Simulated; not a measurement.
## Cost against accuracy in the optics of C

Settings are changed, step by step, from a base run on C.

Program: an electronic-structure code. Level of theory: DFT, PBE, plane-wave PAW, default files, scalar-relativistic, independent-particle optical response without local fields. Results are calculated unless marked as measured.

## 1. Set-up

It takes space group Fd-3m (No. 227, cubic). Conventional cell: a = 3.567 Å, b = 3.567 Å, c = 3.567 Å, α = 90.00°, β = 90.00°, γ = 90.00°. Nearest to C lie 4 C at 1.54 Å.

As a file:

```cif
data_structure
_symmetry_space_group_name_H-M 'P 1'
_symmetry_Int_Tables_number 1
_cell_length_a 2.5221
_cell_length_b 2.5221
_cell_length_c 2.5221
_cell_angle_alpha 60.000
_cell_angle_beta 60.000
_cell_angle_gamma 60.000
_cell_volume 11.34
loop_
_atom_site_label
_atom_site_type_symbol
_atom_site_fract_x
_atom_site_fract_y
_atom_site_fract_z
_atom_site_occupancy
C1 C 0.75000 0.75000 0.75000 1
C2 C 0.50000 0.50000 0.50000 1
```

## 2. Spectrum

The spectrum is a sum over vertical transitions between filled and empty bands at the fixed density, so many empty bands are needed.

File input.yaml:

```yaml
crystal:
  lattice:
    - [0.0, 1.78337, 1.78337]
    - [1.78337, 0.0, 1.78337]
    - [1.78337, 1.78337, 0.0]
  atoms:
    - { symbol: C, position: [0.75, 0.75, 0.75] }
    - { symbol: C, position: [0.5, 0.5, 0.5] }
kpoints:
  mp_grid: { grid: [11, 11, 11] }
scf:
  occupations: { method: fixed }
hamiltonian:
  xc: pbe
  pseudopotentials: { kind: paw }
output:
  optics:
    e_range: [0, 14]
    de: 0.05
    sigma: 0.1
    nscf_kmesh: { grid: [12, 12, 12] }
    bands: { spectra_wanted_up_to: 14 }
```

On the command line:

```
$ dft run input.yaml --threads 4 --pin off --max-ram 8192MiB --backend cpu --events-out ev --progress --plain --runs-dir out
```

Numbers of over 12 decimals in the logs are rounded to 6 here.

The program printed:

```text
[...]
Crystal: 2 atoms, lattice volume = 11.344 Å³
Basis set: ecut = 420 eV, 229 PW (Γ)
Bands: 8, of which v1, the nominal top of the filled ones, is band 4 counted from 1 (3 counted from 0)
[...]
Space group: Fd-3m (ITA 227), of the structure as read, at distance tolerance 2.2e-5 Å
k-points: 56 of 1331
[...]
preconditioner: auto → none  [insulator: Δε(μ)=4.144 eV  Ē_g=19.632 eV  n_scr=0 (ndim 8)  ℏωp=31.2 eV  f_vac=0.000  ε∞_Penn≈3.5]
[...]
SCF 1 converged in 7 iterations: F = -501.615474 eV  dr2 = 3.05e-13
[...]
SCF converged after 7 iterations
Free energy (F): -501.615474 eV
[...]
Fermi energy:    13.316472 eV
[...]
(head of the table of spectra)
# eps_inf(xx yy zz) = 5.957817 5.957817 5.957817
# eps_inf_bands = all
# eps_inf_summed_bands(xx yy zz) = 5.856268 5.856268 5.856268
# eps_inf_completed(xx yy zz) = 5.957817 5.957817 5.957817
# k_sum = mesh_cells
# eps2_relative_error = 0.0019
# eps_inf_relative_error = 0.0053
# f_sum_n_eff(xx yy zz) = 6.250742 6.250742 6.250742 of n_electrons = 8.000000
# f_sum_n_eff_momentum_only(xx yy zz) = 7.125544 7.125544 7.125544
# n_bands = 10
# n_bands_set_by = photon_energy
# valid_up_to_ev = 21.199730
# evaluated_top_ev = 48.550000
# all_electron_strengths = true
# band_completion = completed
# lanczos_steps = 5
# wanted_up_to_ev = 14.000000
# change_inside_cells = 0.0005 (estimated)
```

Elapsed: 3.7 s, on 4 threads of Intel Xeon at 2.50GHz (Skylake/Cascade Lake), shared host; peak memory 0.46 GiB; 12 s of CPU time.

This step gave:

```
electronic dielectric constant ε∞, mean over x, y and z (by symmetry where fewer were run) : 5.958
absorption onset, first axis (α over 10⁴ cm⁻¹, or the direct gap if that lies higher)      : 5.594 eV
main peak of Im epsilon, first axis                                                        : 11.11 eV
least direct gap on the mesh                                                               : 5.594 eV
bands summed                                                                               : 10
spectra valid up to                                                                        : 21.20 eV
program's estimate of the k-sum error in Im epsilon                                        : 0.19 %
electrons in the f-sum                                                                     : 6.251
```

The Im ε, any direction has structure finer than the step of the table below, so its rows give means over 0.5 eV, whole bins alone (the curve runs from 0 to 14 eV). Peaks (eV: height): 11.10: 33.9.

Table of Im ε, any direction by photon energy; means over each step:

```
photon energy (eV)  Im ε, any direction
               5.0                    0
               5.5                0.282
               6.0                 1.85
               6.5                 2.61
               7.0                 3.11
               7.5                 3.54
               8.0                 4.00
               8.5                 4.54
               9.0                 5.23
               9.5                 6.16
              10.0                 7.58
              10.5                 10.4
              11.0                 24.5
              11.5                 19.0
              12.0                 11.9
              12.5                 8.95
              13.0                 7.21
              13.5                 6.20
```

## 3. Scissors of 0.4 eV

The gap is opened by hand; the transitions move up and the static response falls.

input.yaml: that of step 2 with these lines changed.

```diff
@@ -20,2 +20,3 @@
     sigma: 0.1
+    scissors: 0.4
     nscf_kmesh: { grid: [12, 12, 12] }
```

The program printed:

```text
[...]
Crystal: 2 atoms, lattice volume = 11.344 Å³
Basis set: ecut = 420 eV, 229 PW (Γ)
Bands: 8, of which v1, the nominal top of the filled ones, is band 4 counted from 1 (3 counted from 0)
[...]
k-points: 56 of 1331
[...]
SCF 1 converged in 7 iterations: F = -501.615474 eV  dr2 = 3.05e-13
[...]
SCF converged after 7 iterations
Free energy (F): -501.615474 eV
[...]
Fermi energy:    13.316472 eV
[...]
(head of the table of spectra)
# eps_inf(xx yy zz) = 5.783842 5.783842 5.783842
# eps_inf_bands = all
# eps_inf_summed_bands(xx yy zz) = 5.683404 5.683404 5.683404
# eps_inf_completed(xx yy zz) = 5.783842 5.783842 5.783842
# k_sum = mesh_cells
# eps2_relative_error = 0.0019
# eps_inf_relative_error = 0.0054
# f_sum_n_eff(xx yy zz) = 6.250742 6.250742 6.250742 of n_electrons = 8.000000
# f_sum_n_eff_momentum_only(xx yy zz) = 7.125544 7.125544 7.125544
# n_bands = 10
# n_bands_set_by = photon_energy
# valid_up_to_ev = 21.599730
# evaluated_top_ev = 48.950000
# all_electron_strengths = true
# band_completion = completed
# lanczos_steps = 5
# wanted_up_to_ev = 14.000000
# change_inside_cells = 0.0004 (estimated)
```

Elapsed: 3.9 s, on 4 threads; peak memory 0.46 GiB.

This step gave:

```
electronic dielectric constant ε∞, mean over x, y and z (by symmetry where fewer were run) : 5.784
absorption onset, first axis (α over 10⁴ cm⁻¹, or the direct gap if that lies higher)      : 5.994 eV
main peak of Im epsilon, first axis                                                        : 11.51 eV
least direct gap on the mesh                                                               : 5.994 eV
spectra valid up to                                                                        : 21.60 eV
```

The Im ε has structure finer than the step of the table below, so its rows give means over 0.5 eV, whole bins alone (the curve runs from 0 to 14 eV). Peaks (eV: height): base run 11.10: 33.9; scissors of 0.4 eV 11.50: 33.9.

The runs together. Table of Im ε by photon energy; means over each step:

| photon energy (eV) | base run | scissors of 0.4 eV |
| --- | --- | --- |
| 5.0 | 0 | 0 |
| 5.5 | 0.282 | 0 |
| 6.0 | 1.85 | 0.557 |
| 6.5 | 2.61 | 2.05 |
| 7.0 | 3.11 | 2.72 |
| 7.5 | 3.54 | 3.19 |
| 8.0 | 4.00 | 3.62 |
| 8.5 | 4.54 | 4.10 |
| 9.0 | 5.23 | 4.66 |
| 9.5 | 6.16 | 5.39 |
| 10.0 | 7.58 | 6.40 |
| 10.5 | 10.4 | 7.98 |
| 11.0 | 24.5 | 11.5 |
| 11.5 | 19.0 | 26.8 |
| 12.0 | 11.9 | 16.6 |
| 12.5 | 8.95 | 11.2 |
| 13.0 | 7.21 | 8.53 |
| 13.5 | 6.20 | 6.95 |

ε∞ goes from 5.96 to 5.78, the least direct gap goes from 5.59 to 5.99 eV, the onset goes from 5.59 to 5.99 eV and the main peak goes from 11.1 to 11.5 eV, at about the same cost.

## 4. Scissors of 0.8 eV

A scissors shift moves all empty bands up rigidly, as a cheap stand-in for the quasiparticle correction.

input.yaml: that of step 3 with these lines changed.

```diff
@@ -20,3 +20,3 @@
     sigma: 0.1
-    scissors: 0.4
+    scissors: 0.8
     nscf_kmesh: { grid: [12, 12, 12] }
```

The program printed:

```text
[...]
Crystal: 2 atoms, lattice volume = 11.344 Å³
Basis set: ecut = 420 eV, 229 PW (Γ)
Bands: 8, of which v1, the nominal top of the filled ones, is band 4 counted from 1 (3 counted from 0)
[...]
k-points: 56 of 1331
[...]
SCF 1 converged in 7 iterations: F = -501.615474 eV  dr2 = 3.05e-13
[...]
SCF converged after 7 iterations
Free energy (F): -501.615474 eV
[...]
Fermi energy:    13.316472 eV
[...]
(head of the table of spectra)
# eps_inf(xx yy zz) = 5.622637 5.622637 5.622637
# eps_inf_bands = all
# eps_inf_summed_bands(xx yy zz) = 5.523285 5.523285 5.523285
# eps_inf_completed(xx yy zz) = 5.622637 5.622637 5.622637
# k_sum = mesh_cells
# eps2_relative_error = 0.0019
# eps_inf_relative_error = 0.0054
# f_sum_n_eff(xx yy zz) = 6.250742 6.250742 6.250742 of n_electrons = 8.000000
# f_sum_n_eff_momentum_only(xx yy zz) = 7.125544 7.125544 7.125544
# n_bands = 10
# n_bands_set_by = photon_energy
# valid_up_to_ev = 21.999730
# evaluated_top_ev = 49.350000
# all_electron_strengths = true
# band_completion = completed
# lanczos_steps = 5
# wanted_up_to_ev = 14.000000
# change_inside_cells = 0.0004 (estimated)
```

The job ended after 4.2 s (4 threads; peak memory 0.46 GiB; 13 s of CPU time).

This step gave:

| Quantity | Value |
| --- | --- |
| electronic dielectric constant ε∞, mean over x, y and z (by symmetry where fewer were run) | 5.623 |
| absorption onset, first axis (α over 10⁴ cm⁻¹, or the direct gap if that lies higher) | 6.394 eV |
| main peak of Im epsilon, first axis | 11.91 eV |
| least direct gap on the mesh | 6.394 eV |
| spectra valid up to | 22.00 eV |

The Im ε has structure finer than the step of the table below, so its rows give means over 0.5 eV, whole bins alone (the curve runs from 0 to 14 eV). Peaks (eV: height): base run 11.10: 33.9; scissors of 0.8 eV 11.90: 33.9.

The runs together. Table of Im ε by photon energy; means over each step:

```csv
photon energy (eV),base run,scissors of 0.8 eV
5.0,0,0
5.5,0.282,0
6.0,1.85,6.0e-4
6.5,2.61,0.890
7.0,3.11,2.22
7.5,3.54,2.82
8.0,4.00,3.28
8.5,4.54,3.72
9.0,5.23,4.20
9.5,6.16,4.79
10.0,7.58,5.56
10.5,10.4,6.65
11.0,24.5,8.43
11.5,19.0,13.2
12.0,11.9,27.3
12.5,8.95,15.0
13.0,7.21,10.5
13.5,6.20,8.16
```

ε∞ goes from 5.96 to 5.62, the least direct gap goes from 5.59 to 6.39 eV, the onset goes from 5.59 to 6.39 eV and the main peak goes from 11.1 to 11.9 eV, at about the same cost.

## 5. Scissors of 1.2 eV

input.yaml: that of step 4 with these lines changed.

```diff
@@ -20,3 +20,3 @@
     sigma: 0.1
-    scissors: 0.8
+    scissors: 1.2
     nscf_kmesh: { grid: [12, 12, 12] }
```

The program printed:

```text
[...]
Crystal: 2 atoms, lattice volume = 11.344 Å³
Basis set: ecut = 420 eV, 229 PW (Γ)
Bands: 8, of which v1, the nominal top of the filled ones, is band 4 counted from 1 (3 counted from 0)
[...]
k-points: 56 of 1331
[...]
SCF 1 converged in 7 iterations: F = -501.615474 eV  dr2 = 3.05e-13
[...]
SCF converged after 7 iterations
Free energy (F): -501.615474 eV
[...]
Fermi energy:    13.316472 eV
[...]
(head of the table of spectra)
# eps_inf(xx yy zz) = 5.472760 5.472760 5.472760
# eps_inf_bands = all
# eps_inf_summed_bands(xx yy zz) = 5.374467 5.374467 5.374467
# eps_inf_completed(xx yy zz) = 5.472760 5.472760 5.472760
# k_sum = mesh_cells
# eps2_relative_error = 0.0019
# eps_inf_relative_error = 0.0054
# f_sum_n_eff(xx yy zz) = 6.250742 6.250742 6.250742 of n_electrons = 8.000000
# f_sum_n_eff_momentum_only(xx yy zz) = 7.125544 7.125544 7.125544
# n_bands = 10
# n_bands_set_by = photon_energy
# valid_up_to_ev = 22.399730
# evaluated_top_ev = 49.750000
# all_electron_strengths = true
# band_completion = completed
# lanczos_steps = 5
# wanted_up_to_ev = 14.000000
# change_inside_cells = 0.0004 (estimated)
```

Elapsed: 3.9 s, on 4 threads; peak memory 0.46 GiB.

Numbers from this step:

* electronic dielectric constant ε∞, mean over x, y and z (by symmetry where fewer were run): 5.473
* absorption onset, first axis (α over 10⁴ cm⁻¹, or the direct gap if that lies higher): 6.794 eV
* main peak of Im epsilon, first axis: 12.31 eV
* least direct gap on the mesh: 6.794 eV
* spectra valid up to: 22.40 eV

The Im ε has structure finer than the step of the table below, so its rows give means over 0.5 eV, whole bins alone (the curve runs from 0 to 14 eV). Peaks (eV: height): base run 11.10: 33.9; scissors of 1.2 eV 12.30: 33.9.

The runs together. Im ε against photon energy; means over each step:

```csv
photon energy (eV),base run,scissors of 1.2 eV
5.0,0,0
5.5,0.282,0
6.0,1.85,0
6.5,2.61,0.0138
7.0,3.11,1.25
7.5,3.54,2.36
8.0,4.00,2.92
8.5,4.54,3.37
9.0,5.23,3.81
9.5,6.16,4.31
10.0,7.58,4.93
10.5,10.4,5.75
11.0,24.5,6.93
11.5,19.0,8.95
12.0,11.9,16.4
12.5,8.95,25.6
13.0,7.21,13.8
13.5,6.20,9.93
```

ε∞ goes from 5.96 to 5.47, the least direct gap goes from 5.59 to 6.79 eV, the onset goes from 5.59 to 6.79 eV and the main peak goes from 11.1 to 12.3 eV, at about the same cost.

## 6. Scissors of 1.6 eV

input.yaml: that of step 5 with these lines changed.

```diff
@@ -20,3 +20,3 @@
     sigma: 0.1
-    scissors: 1.2
+    scissors: 1.6
     nscf_kmesh: { grid: [12, 12, 12] }
```

The program printed:

```text
[...]
Crystal: 2 atoms, lattice volume = 11.344 Å³
Basis set: ecut = 420 eV, 229 PW (Γ)
Bands: 8, of which v1, the nominal top of the filled ones, is band 4 counted from 1 (3 counted from 0)
[...]
k-points: 56 of 1331
[...]
SCF 1 converged in 7 iterations: F = -501.615474 eV  dr2 = 3.05e-13
[...]
SCF converged after 7 iterations
Free energy (F): -501.615474 eV
[...]
Fermi energy:    13.316472 eV
[...]
(head of the table of spectra)
# eps_inf(xx yy zz) = 5.332985 5.332985 5.332985
# eps_inf_bands = all
# eps_inf_summed_bands(xx yy zz) = 5.235727 5.235727 5.235727
# eps_inf_completed(xx yy zz) = 5.332985 5.332985 5.332985
# k_sum = mesh_cells
# eps2_relative_error = 0.0019
# eps_inf_relative_error = 0.0054
# f_sum_n_eff(xx yy zz) = 6.250742 6.250742 6.250742 of n_electrons = 8.000000
# f_sum_n_eff_momentum_only(xx yy zz) = 7.125544 7.125544 7.125544
# n_bands = 10
# n_bands_set_by = photon_energy
# valid_up_to_ev = 22.799730
# evaluated_top_ev = 50.150000
# all_electron_strengths = true
# band_completion = completed
# lanczos_steps = 5
# wanted_up_to_ev = 14.000000
# change_inside_cells = 0.0004 (estimated)
```

Elapsed: 4.1 s, on 4 threads; peak memory 0.46 GiB.

Numbers from this step:

```
electronic dielectric constant ε∞, mean over x, y and z (by symmetry where fewer were run) : 5.333
absorption onset, first axis (α over 10⁴ cm⁻¹, or the direct gap if that lies higher)      : 7.194 eV
main peak of Im epsilon, first axis                                                        : 12.71 eV
least direct gap on the mesh                                                               : 7.194 eV
spectra valid up to                                                                        : 22.80 eV
```

The Im ε has structure finer than the step of the table below, so its rows give means over 0.5 eV, whole bins alone (the curve runs from 0 to 14 eV). Peaks (eV: height): base run 11.10: 33.9; scissors of 1.6 eV 12.70: 33.9.

The runs together. Im ε against photon energy; means over each step:

```csv
photon energy (eV),base run,scissors of 1.6 eV
5.0,0,0
5.5,0.282,0
6.0,1.85,0
6.5,2.61,0
7.0,3.11,0.0930
7.5,3.54,1.59
8.0,4.00,2.50
8.5,4.54,3.01
9.0,5.23,3.45
9.5,6.16,3.90
10.0,7.58,4.42
10.5,10.4,5.08
11.0,24.5,5.95
11.5,19.0,7.24
12.0,11.9,9.60
12.5,8.95,20.8
13.0,7.21,22.2
13.5,6.20,12.8
```

ε∞ goes from 5.96 to 5.33, the least direct gap goes from 5.59 to 7.19 eV, the onset goes from 5.59 to 7.19 eV and the main peak goes from 11.1 to 12.7 eV, at about the same cost.

## 7. Scissors of 2 eV

input.yaml: that of step 6 with these lines changed.

```diff
@@ -20,3 +20,3 @@
     sigma: 0.1
-    scissors: 1.6
+    scissors: 2.0
     nscf_kmesh: { grid: [12, 12, 12] }
```

The program printed:

```text
[...]
Crystal: 2 atoms, lattice volume = 11.344 Å³
Basis set: ecut = 420 eV, 229 PW (Γ)
Bands: 8, of which v1, the nominal top of the filled ones, is band 4 counted from 1 (3 counted from 0)
[...]
k-points: 56 of 1331
[...]
SCF 1 converged in 7 iterations: F = -501.615474 eV  dr2 = 3.05e-13
[...]
SCF converged after 7 iterations
Free energy (F): -501.615474 eV
[...]
Fermi energy:    13.316472 eV
[...]
(head of the table of spectra)
# eps_inf(xx yy zz) = 5.204806 5.204806 5.204806
# eps_inf_bands = all
# eps_inf_summed_bands(xx yy zz) = 5.048020 5.048020 5.048020
# eps_inf_completed(xx yy zz) = 5.204806 5.204806 5.204806
# k_sum = mesh_cells
# eps2_relative_error = 0.0020
# eps_inf_relative_error = 0.0071
# f_sum_n_eff(xx yy zz) = 5.859293 5.859293 5.859293 of n_electrons = 8.000000
# f_sum_n_eff_momentum_only(xx yy zz) = 6.829007 6.829007 6.829007
# n_bands = 9
# n_bands_set_by = photon_energy
# valid_up_to_ev = 20.953930
# evaluated_top_ev = 43.750000
# all_electron_strengths = true
# band_completion = completed
# lanczos_steps = 5
# wanted_up_to_ev = 14.000000
# change_inside_cells = 0.0009 (estimated)
```

It took 3.5 s on 4 threads; peak memory 0.43 GiB; 11 s of CPU time.

Read-outs, printed or worked out from the files:

| Item | Value |
| --- | --- |
| electronic dielectric constant ε∞, mean over x, y and z (by symmetry where fewer were run) | 5.205 |
| absorption onset, first axis (α over 10⁴ cm⁻¹, or the direct gap if that lies higher) | 7.594 eV |
| main peak of Im epsilon, first axis | 13.11 eV |
| least direct gap on the mesh | 7.594 eV |
| bands summed | 9 |
| spectra valid up to | 20.95 eV |
| program's estimate of the k-sum error in Im epsilon | 0.2 % |
| electrons in the f-sum | 5.859 |

The Im ε has structure finer than the step of the table below, so its rows give means over 0.5 eV, whole bins alone (the curve runs from 0 to 14 eV). Peaks (eV: height): base run 11.10: 33.9; scissors of 2 eV 13.10: 33.9.

The runs together. Im ε against photon energy; means over each step:

```
photon energy (eV)  base run  scissors of 2 eV
               5.0         0                 0
               5.5     0.282                 0
               6.0      1.85                 0
               6.5      2.61                 0
               7.0      3.11                 0
               7.5      3.54             0.282
               8.0      4.00              1.85
               8.5      4.54              2.61
               9.0      5.23              3.11
               9.5      6.16              3.54
              10.0      7.58              4.00
              10.5      10.4              4.54
              11.0      24.5              5.23
              11.5      19.0              6.16
              12.0      11.9              7.58
              12.5      8.95              10.4
              13.0      7.21              24.5
              13.5      6.20              19.0
```

ε∞ goes from 5.96 to 5.20, the least direct gap goes from 5.59 to 7.59 eV and the onset goes from 5.59 to 7.59 eV, at about the same cost.

## 8. Runs side by side

Times are for 4 threads of Intel Xeon at 2.50GHz (Skylake/Cascade Lake), shared host. Results by setting:

```csv
no.,run,"electronic dielectric constant ε∞, mean over x, y and z (by symmetry where fewer were run)","absorption onset, first axis (α over 10⁴ cm⁻¹, or the direct gap if that lies higher) (eV)",time,memory (GiB)
1,spectrum,5.958,5.594,3.7 s,0.46
2,scissors of 0.4 eV,5.784,5.994,3.9 s,0.46
3,scissors of 0.8 eV,5.623,6.394,4.2 s,0.46
4,scissors of 1.2 eV,5.473,6.794,3.9 s,0.46
5,scissors of 1.6 eV,5.333,7.194,4.1 s,0.46
6,scissors of 2 eV,5.205,7.594,3.5 s,0.43
```

## 9. What came out

```yaml
electronic_dielectric_constant_eps_infinity_mean_over_x_y_and_z_by_symmetry_where_fewer_were_run_independent_particles: 5.96
absorption_onset_first_axis_alpha_over_1e4_cm_minus1_or_the_direct_gap_if_that_lies_higher: 5.59 eV
main_peak_of_im_epsilon_first_axis: 11.1 eV
```

What this shows: ε∞ moves most in “scissors of 2 eV” (-13 %), “scissors of 1.6 eV” (-10 %) and “scissors of 1.2 eV” (-8 %). Lines 0.1 eV wide carry a tail of absorption under the direct gap, past the threshold already at 5.53 eV. Across the runs of step 8 the electronic dielectric constant ε∞, mean over x, y and z (by symmetry where fewer were run) runs from 5.20 (scissors of 2 eV) to 5.96 (spectrum). Excitons and phonon-assisted transitions are missing, and so are local fields; PBE gaps are as a rule too small, which pulls the onset down and ε∞ up. In the base run ε includes the program's bounded estimate of what the bands above those summed add.

[Logs are printed without paths, hosts, clocks, repeated set-up lines and the standing remarks that a program may print on its own settings, such as how far it seeks lower states.]

[Hosts, paths, dates, database ids (printed as entryN), source tags and the programs' standing remarks are cut or masked in the printed files.]
